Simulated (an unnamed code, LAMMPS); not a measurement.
**What do other settings change for glassy 67P2O5-20BaO-13Al2O3 (mol %) (86 atoms)?**

Density of this cell: 2.77 g/cm³. The cell holds 86 atoms: 20 P, 3 Ba, 4 Al and 59 O. Its edges and angles: a = 10.771 Å, b = 10.771 Å, c = 10.771 Å, α = 90.0°, β = 90.0°, γ = 90.0°. 86 atoms (20 P, 3 Ba, 4 Al, 59 O) placed at random at 2.81 g/cm³, melted at 4000 K for 10 ps at fixed volume with the Morse and Coulomb pair potential with partial charges (Pedone, Malavasi, Menziani, Cormack and Segre, J. Phys. Chem. B 110, 11780 (2006)). Quenched from 4000 K to 300 K at 20 K/ps and fixed volume, held 10 ps at zero pressure, then minimised at fixed cell.

Geometry: as in the input.

Reference run: Kohn-Sham DFT, PBE, PAW (set soft_2), plane waves (unnamed code), cutoff 420 eV, Γ point, fixed occupations.

| Quantity | Value |
| --- | --- |
| r.m.s. force component | 1.211 eV/Å |
| pressure | 2.968 GPa |
| gap (highest filled to lowest empty level) | 2.63 eV |
| SCF cycles | 10 |
| time | 18 s on 4 threads of Arm Neoverse V2, shared host |

Q: Estimate how much each variant changes the results, and its time and memory.
- functional HSE06
- functional r2SCAN (500 eV)
- functional LDA
- functional PBE0
- functional PBEsol
- functional B3LYP
- hamiltonian.xc = "revpbe"

Each row is set against the plane-wave reference (Kohn-Sham DFT, PBE, PAW (set soft_2), plane waves; r.m.s. force component 1.21 eV/Å). Times are for 4 threads of Arm Neoverse V2, shared host. The reference's time includes grids, which some other runs skip.

| run | Δ force, r.m.s. (meV/Å) | share of r.m.s. force (%) | Δ pressure (GPa) | Δ gap (eV) | cycles | time | host memory (GiB) |
| --- | --- | --- | --- | --- | --- | --- | --- |
| reference | - | - | - | - | 10 | 18 s | 1.5 |
| functional HSE06 | 340 | 28.1 | -5.32 | 1.77 | 17 | 4.1 min | 3.6 |
| functional r2SCAN (500 eV) | 253 | 20.9 | -4.95 | 0.693 | 10 | 40 s | 3.2 |
| functional LDA | 240 | 19.8 | -6.81 | -0.0648 | 10 | 17 s | 1.4 |
| functional PBE0 | 343 | 28.3 | -5.39 | 2.55 | 18 | 4.1 min | 3.6 |
| functional PBEsol | 85.3 | 7.05 | -2.76 | -0.034 | 10 | 17 s | 1.5 |
| functional B3LYP | 295 | 24.3 | -3.66 | 2.11 | 17 | 3.9 min | 3.6 |
| hamiltonian.xc = "revpbe" | 56.8 | 4.69 | 2.31 | 0.0617 | 10 | 17 s | 1.5 |

Among the changes of functional, dispersion, potentials or spin set against this reference that can be judged, functional PBE0 moves the forces most, by 343 meV/Å r.m.s. (28 %). Left aside here: hamiltonian.xc = "revpbe" (57 meV/Å). The gap changes by +1.77 eV with HSE06. 

[Hosts, paths, dates, database ids (printed as entryN), source tags and the programs' standing remarks are cut or masked in the printed files.]
